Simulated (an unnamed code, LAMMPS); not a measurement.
## Ionic liquid ethylpyridinium dicyanamide with Li salt at 400 K (98 atoms): a reference run and its variants

Density of this cell: 1.10 g/cm³. The cell holds 98 atoms: 38 C, 19 N, 40 H and 1 Li. Cell: a = 10.520 Å, b = 10.520 Å, c = 10.520 Å, α = 90.0°, β = 90.0°, γ = 90.0°. 4 ethylpyridinium, 5 dicyanamide, 1 Li+ placed at random, at 1.1 g/cm³; overlaps pushed apart, then 10 ps at 700 K with Joung-Cheatham ions (J. Phys. Chem. B 112, 9020 (2008)); MMFF94 bonds, angles, torsions, charges and radii (Halgren, J. Comput. Chem. 17, 490 (1996)) in harmonic and 12-6 forms; charges of ions scaled by 0.8. Snapshot after 30 ps at 400 K and fixed volume.

Geometry: as in the input.

Reference run: Kohn-Sham DFT, PBE+D4, PAW (set soft_2), plane waves (unnamed code), cutoff 420 eV, Γ point, fixed occupations.

- r.m.s. force component: 1.673 eV/Å
- pressure: 0.5613 GPa
- gap (highest filled to lowest empty level): 1.566 eV
- SCF cycles: 11
- time: 6.5 s on 4 threads of Intel Xeon Platinum 8488C (Sapphire Rapids), shared host

**Question.** The same geometry is run again with each of these changes. How far do the results move, and how long does each run take?
- rPW86 exchange with PBE correlation+rVV10
- cutoff 300 eV
- charge +1 (smearing 0.025 eV, spin polarised)
- functional BLYP+D4
- cutoff 200 eV
- functional HSE06+D4
- support functions high
- support functions low

Differences are against the plane-wave reference (Kohn-Sham DFT, PBE+D4, PAW (set soft_2), plane waves), whose r.m.s. force component is 1.67 eV/Å. Energies are set beside the reference only for runs with its functional, potentials and electron count. The program adds a Pulay correction for the finite basis to its stress, so pressure follows the cutoff otherwise than in a code without one. Times are for 4 threads of Intel Xeon Platinum 8488C (Sapphire Rapids), shared host. The reference's time includes grids, which some other runs skip.

| run | Δ force, r.m.s. (meV/Å) | share of r.m.s. force (%) | Δ energy (meV/atom) | Δ pressure (GPa) | Δ gap (eV) | cycles | time | host memory (GiB) |
| --- | --- | --- | --- | --- | --- | --- | --- | --- |
| reference | - | - | - | - | - | 11 | 6.5 s | 1.2 |
| rPW86 exchange with PBE correlation+rVV10 | 88.4 | 5.28 | - | 0.385 | 0.0027 | 12 | 15 s | 1.6 |
| cutoff 300 eV | 72.4 | 4.32 | 124 | 0.752 | 0.0017 | 12 | 5 s | 0.89 |
| charge +1 (smearing 0.025 eV, spin polarised) | 49.1 | 2.93 | - | - | - | 38 | 23 s | 1.9 |
| functional BLYP+D4 | 163 | 9.76 | - | -0.192 | 0.0098 | 12 | 7.1 s | 1.3 |
| cutoff 200 eV | 698 | 41.7 | 1360 | 2.37 | 0.0567 | 12 | 3.8 s | 0.64 |
| functional HSE06+D4 | 394 | 23.5 | - | -2.70 | 1.30 | 23 | 84 s | 2.6 |
| support functions high | 5.84 | 0.349 | -3.73 | -0.0309 | -4.0e-4 | 20 | 3.4 min | 5.1 |
| support functions low | 6.00 | 0.359 | -3.72 | -0.0294 | -0.0017 | 13 | 64 s | 1.9 |

Among the changes of functional, dispersion, potentials or spin set against this reference, functional HSE06+D4 moves the forces most, by 394 meV/Å r.m.s. (24 %). Among numerical settings the force difference runs from 5.8 meV/Å (support functions high) to 698 meV/Å (cutoff 200 eV). At 98 atoms the fastest of the runs at a preset level, support functions low, takes roughly 9.8 times the time of plane waves (whose run also made extra analyses, so the like-for-like ratio is larger), in 13 SCF cycles against 11. Differences between support functions and plane waves include what basis error the plane-wave run still has. The gap changes by +1.30 eV with HSE06 (besides, the parameters of the dispersion term change with the functional). 

[Hosts, paths, dates, database ids (printed as entryN), source tags and the programs' standing remarks are cut or masked in the printed files.]

[The MMFF94 radii named for the starting cell were scaled by 0.96; in molecules described by MMFF94, hydrogen bound to N, O or S took a small fixed 12-6 site in their place.]
